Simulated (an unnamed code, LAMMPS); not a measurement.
# A frame of aqueous N(CH3)4+ and TFSI-, 0.9 mol of salt per kg of water from 300 K (212 atoms): where an added charge goes

Does an extra electron or hole in a frame of aqueous N(CH3)4+ and TFSI-, 0.9 mol of salt per kg of water from 300 K (212 atoms) stay spread out, or do the atoms trap it?

Main program and level: unnamed code; Kohn-Sham DFT, LDA, PAW (set soft_2), plane waves.

### 1. Starting point

The cell holds 212 atoms: 6 C, 2 N, 132 H, 2 S, 64 O and 6 F. Its edges and angles: a = 12.971 Å, b = 12.971 Å, c = 12.971 Å, α = 90.0°, β = 90.0°, γ = 90.0°. 60 H2O, 1 N(CH3)4+, 1 TFSI- placed at random, at 1.09 g/cm³; overlaps pushed apart, then 10 ps at 420 K with MMFF94 bonds, angles, torsions, charges and radii (Halgren, J. Comput. Chem. 17, 490 (1996)) in harmonic and 12-6 forms; SPC/E water (Berendsen, Grigera and Straatsma, J. Phys. Chem. 91, 6269 (1987)). Snapshot after 20 ps at 300 K and fixed volume.

Limits known from the start: The network of contacts between molecules at the start is that of the classical potential that made the cell, and needn't be the one that DFT or experiment would give. The Brillouin zone is sampled at Γ only, in a cell whose shortest periodic width is 13 Å. The liquid is relaxed first, so the results are those of a frozen frame at zero temperature.

### 2. Single point at the start

A single point comes first, to see the forces before anything moves.

The input, input.yaml:

```yaml
crystal:
  lattice:
    - [12.97113, 0.0, 0.0]
    - [0.0, 12.97113, 0.0]
    - [0.0, 0.0, 12.97113]
  atoms:
    - { symbol: C, position: [0.57962, 0.3039, 0.62126] }
    - { symbol: "N", position: [0.63862, 0.39884, 0.60768] }
    - { symbol: C, position: [0.60528, 0.49824, 0.65852] }
    - { symbol: C, position: [0.74532, 0.37956, 0.64382] }
    - { symbol: C, position: [0.6377, 0.419, 0.49175] }
    - { symbol: H, position: [0.55686, 0.30428, 0.70396] }
    - { symbol: H, position: [0.50707, 0.31128, 0.5748] }
    - { symbol: H, position: [0.62479, 0.23237, 0.61007] }
    - { symbol: H, position: [0.51986, 0.50506, 0.66246] }
    - { symbol: H, position: [0.62879, 0.50318, 0.73533] }
    - { symbol: H, position: [0.63662, 0.56179, 0.61408] }
    - { symbol: H, position: [0.78212, 0.31692, 0.60569] }
    - { symbol: H, position: [0.78587, 0.45047, 0.62279] }
    - { symbol: H, position: [0.73321, 0.37089, 0.72574] }
    - { symbol: H, position: [0.5592, 0.43733, 0.46401] }
    - { symbol: H, position: [0.66805, 0.34983, 0.45313] }
    - { symbol: H, position: [0.69954, 0.47298, 0.48053] }
    - { symbol: "N", position: [0.94179, 0.70323, 0.82113] }
    - { symbol: S, position: [0.97137, 0.69821, 0.93618] }
    - { symbol: O, position: [0.89686, 0.64975, 0.00164] }
    - { symbol: O, position: [0.07398, 0.66159, 0.95482] }
    - { symbol: C, position: [0.96713, 0.83195, 0.96464] }
    - { symbol: F, position: [0.01619, 0.85493, 0.05338] }
    - { symbol: F, position: [0.01485, 0.89431, 0.89164] }
    - { symbol: F, position: [0.87036, 0.85829, 0.98368] }
    - { symbol: S, position: [0.92598, 0.60058, 0.75519] }
    - { symbol: O, position: [0.83893, 0.53734, 0.7884] }
    - { symbol: O, position: [0.926, 0.62105, 0.64673] }
    - { symbol: C, position: [0.05024, 0.52503, 0.7774] }
    - { symbol: F, position: [0.06274, 0.44209, 0.71476] }
    - { symbol: F, position: [0.05517, 0.49468, 0.87649] }
    - { symbol: F, position: [0.13592, 0.58733, 0.76496] }
    [... 174 atom lines left out ...]
    - { symbol: O, position: [0.29354, 0.89359, 0.18689] }
    - { symbol: H, position: [0.27815, 0.87299, 0.25957] }
    - { symbol: H, position: [0.25146, 0.95545, 0.16826] }
    - { symbol: O, position: [0.57826, 0.16809, 0.19743] }
    - { symbol: H, position: [0.57121, 0.16963, 0.27419] }
    - { symbol: H, position: [0.56244, 0.0972, 0.17159] }
kpoints:
  mp_grid: { grid: [1, 1, 1] }
hamiltonian:
  xc: lda
scf:
  occupations: { method: fixed }
output:
  forces: true
```

Started as:

```bash
> dft run input.yaml --threads 4 --pin off --max-ram 8192MiB --backend cpu --events-out ev --progress --plain --runs-dir out
```

Log:

```text
Engine: dft, aarch64-unknown-linux-gnu
Pseudopotentials: kind: paw
Pseudopotential: C, paw, valence charge 4, recommended cutoff 420 eV (normal), C.paw
Pseudopotential: N, paw, valence charge 5, recommended cutoff 420 eV (normal), N.paw
Pseudopotential: H, paw, valence charge 1, recommended cutoff 420 eV (normal), H.paw
Pseudopotential: S, paw, valence charge 6, recommended cutoff 420 eV (normal), S.paw
Pseudopotential: O, paw, valence charge 6, recommended cutoff 420 eV (normal), O.paw
Pseudopotential: F, paw, valence charge 7, recommended cutoff 420 eV (normal), F.paw
[... 3 lines on functional and potentials left out ...]
Crystal: 212 atoms, lattice volume = 2182.395 Å³
Basis set: ecut = 420 eV, 42691 PW (Γ)
Bands: 514, of which v1, the nominal top of the filled ones, is band 302 counted from 1 (301 counted from 0)
Symmetry: 1 space group operations
Space group: P1 (ITA 1), of the structure as read, at distance tolerance 1.3e-4 Å
k-points: 1
[... 18 lines on functional and potentials left out ...]
Initial density: superposition of atomic densities (neutral atoms: chi_scale 0, normalization atom), corrected by the library's trained network
Initial wavefunctions: pseudopotential atomic-orbital guess
Functional: x = slater, c = lda
SCF iter   1: F=—  HF=-46317.712112 eV  |F-HF|=—  |Δ(HF+E_count)|=         —  Δρ=8.27e-3  dr2=1.11e0  ethr=1.77e-3  ⟨swp⟩=5.0  Hψ=1649  notcnv=0  defer=207
preconditioner: auto → Resta (q_TF=auto, 2.202 Å⁻¹)  ε∞=2.3  [insulator: Δε(μ)=3.782 eV  Ē_g=17.084 eV  n_scr=388 (ndim 8)  ℏωp=19.3 eV  f_vac=0.285  ε∞_Penn≈2.3]
SCF iter   2: F=—  HF=-46317.388789 eV  |F-HF|=—  |Δ(HF+E_count)|=   3.23e-1  Δρ=3.91e-3  dr2=2.25e-1  ethr=1.84e-4  ⟨swp⟩=2.0  Hψ=823  notcnv=0  defer=210
SCF iter   3: F=—  HF=-46317.319157 eV  |F-HF|=—  |Δ(HF+E_count)|=   6.96e-2  Δρ=1.62e-3  dr2=5.81e-2  ethr=3.73e-5  ⟨swp⟩=3.0  Hψ=615  notcnv=0  defer=91
automatic band count: iteration 3 solves 395 bands in place of 514: the levels show a gap, and the empty bands left out lie too high to hold charge; the band table lists the bands solved (type scf.n_extra_bands for more)
SCF iter   4: F=—  HF=-46317.303077 eV  |F-HF|=—  |Δ(HF+E_count)|=   1.61e-2  Δρ=4.07e-4  dr2=4.33e-3  ethr=9.62e-6  ⟨swp⟩=3.0  Hψ=704  notcnv=0  defer=91
SCF iter   5: F=—  HF=-46317.302745 eV  |F-HF|=—  |Δ(HF+E_count)|=   3.32e-4  Δρ=2.39e-4  dr2=1.30e-3  ethr=7.17e-7  ⟨swp⟩=3.0  Hψ=605  notcnv=0  defer=91
SCF iter   6: F=—  HF=-46317.302653 eV  |F-HF|=—  |Δ(HF+E_count)|=   9.20e-5  Δρ=1.05e-4  dr2=2.48e-4  ethr=2.15e-7  ⟨swp⟩=3.0  Hψ=685  notcnv=0  defer=91
SCF iter   7: F=—  HF=-46317.302639 eV  |F-HF|=—  |Δ(HF+E_count)|=   1.41e-5  Δρ=2.78e-5  dr2=1.72e-5  ethr=4.11e-8  ⟨swp⟩=2.0  Hψ=600  notcnv=0  defer=90
SCF iter   8: F=—  HF=-46317.303142 eV  |F-HF|=—  |Δ(HF+E_count)|=   5.03e-4  Δρ=1.54e-5  dr2=4.43e-6  ethr=2.85e-9  ⟨swp⟩=2.0  Hψ=608  notcnv=0  defer=89
SCF iter   9: F=—  HF=-46317.303143 eV  |F-HF|=—  |Δ(HF+E_count)|=   9.67e-7  Δρ=4.34e-6  dr2=4.13e-7  ethr=7.34e-10  ⟨swp⟩=2.0  Hψ=608  notcnv=0  defer=89
SCF iter  10: F=—  HF=-46317.303143 eV  |F-HF|=—  |Δ(HF+E_count)|=   2.74e-7  Δρ=2.38e-6  dr2=1.20e-7  ethr=1.66e-11  ⟨swp⟩=5.0  Hψ=1398  notcnv=0
SCF iter  11: F=-46317.303143 eV  HF=-46317.303143 eV  |F-HF|=9.90e-9  |Δ(HF+E_count)|=   4.57e-8  Δρ=7.46e-7  dr2=1.21e-8  ethr=1.66e-11  ⟨swp⟩=4.0  Hψ=1174  notcnv=0
SCF 1 converged in 11 iterations: F = -46317.303143 eV  dr2 = 1.21e-8
  greatest PAW one-centre occupation: 0.931 electrons in one spin orbital (limit 2), on the F atom at site 24 (counted from 0), in its partial waves of l = 0
SCF converged after 11 iterations
Free energy (F): -46317.303143 eV
Harris-Foulkes:  -46317.303143 eV  (|F-HF|=9.90e-9)
Internal energy: -46317.303143 eV  (E = F + TS)
E sigma→0 (E₀):  -46317.303143 eV
Fermi energy:    -2.005028 eV
--- Per-component energies (eV) ---
  E_band       = -5930.264916
  E_kinetic    = 15133.790658
  E_local      = -55323.826097  (includes V_loc(G=0)·N_el)
  E_nonlocal   = 4196.225482
  E_hartree    = 20840.009228
  E_xc         = -6759.362528
  E_vxc        = -8633.355355  (∫ρ·V_xc dr)
  E_paw        = -12571.966188  (= ΣΔE_a)
  E_vpaw       = -2983.136141  (= ΣTr[D̂ρ^β])
  E_aug_tail   = 0.026901  (compensation charges beyond the density's cutoff)
  E_ewald      = -11839.926563
  E_core_change = 7.725963  (= ΣΔE_core)
  E_smearing   = -0.000000  (= −TS)
  E_closure    = -0.000000  (closes the sum)
  Σ components = -46317.303143   (vs F -46317.303143, Δ=0.00e0)
--- Forces (eV/Å), atoms counted from 1 ---
  atom   1  C     -1.78044618     0.63651705     1.68134044
  atom   2  N      0.70668766     0.31339110    -2.18163596
  atom   3  C     -1.83230942    -1.09308736    -1.54649613
  atom   4  C     -1.05917982     1.62318053    -0.32666707
  atom   5  C      0.52375911    -1.00762786     0.91939090
  atom   6  H     -0.11465389    -0.29745046    -0.24638735
  atom   7  H      0.62851028    -0.50737265     0.31664207
  atom   8  H     -0.06624144     0.50644819    -0.50454474
  atom   9  H      0.25431665    -0.12305874    -0.49178389
  atom  10  H      0.96660887    -0.26542304     1.95674014
  atom  11  H      0.11385014     0.26399293    -0.23390053
  atom  12  H      0.22058282    -1.12319836    -0.47839384
  atom  13  H      0.43888305     0.11391085     0.42346501
  atom  14  H      0.78778768    -0.25268448     0.71192602
[...]
atom 211  H     -0.63389616    -0.21274046     0.19840997
  atom 212  H     -0.37882646     0.76083565     0.40423653
  max |Σ_I F_I| component: 3.82e-4 eV/Å
```

Elapsed: 32 s, on 4 threads of Arm Neoverse V1, shared host; peak memory 2.7 GiB.

The r.m.s. force at the start is 0.58 eV/Å.

(Part 1 of 4 ends here.)

[Logs are printed without paths, hosts, clocks, repeated set-up lines and the standing remarks that a program may print on its own settings, such as how far it seeks lower states.]

[Hosts, paths, dates, database ids (printed as entryN), source tags and the programs' standing remarks are cut or masked in the printed files.]

[The MMFF94 radii named for the starting cell were scaled by 0.96; in molecules described by MMFF94, hydrogen bound to N, O or S took a small fixed 12-6 site in their place.]
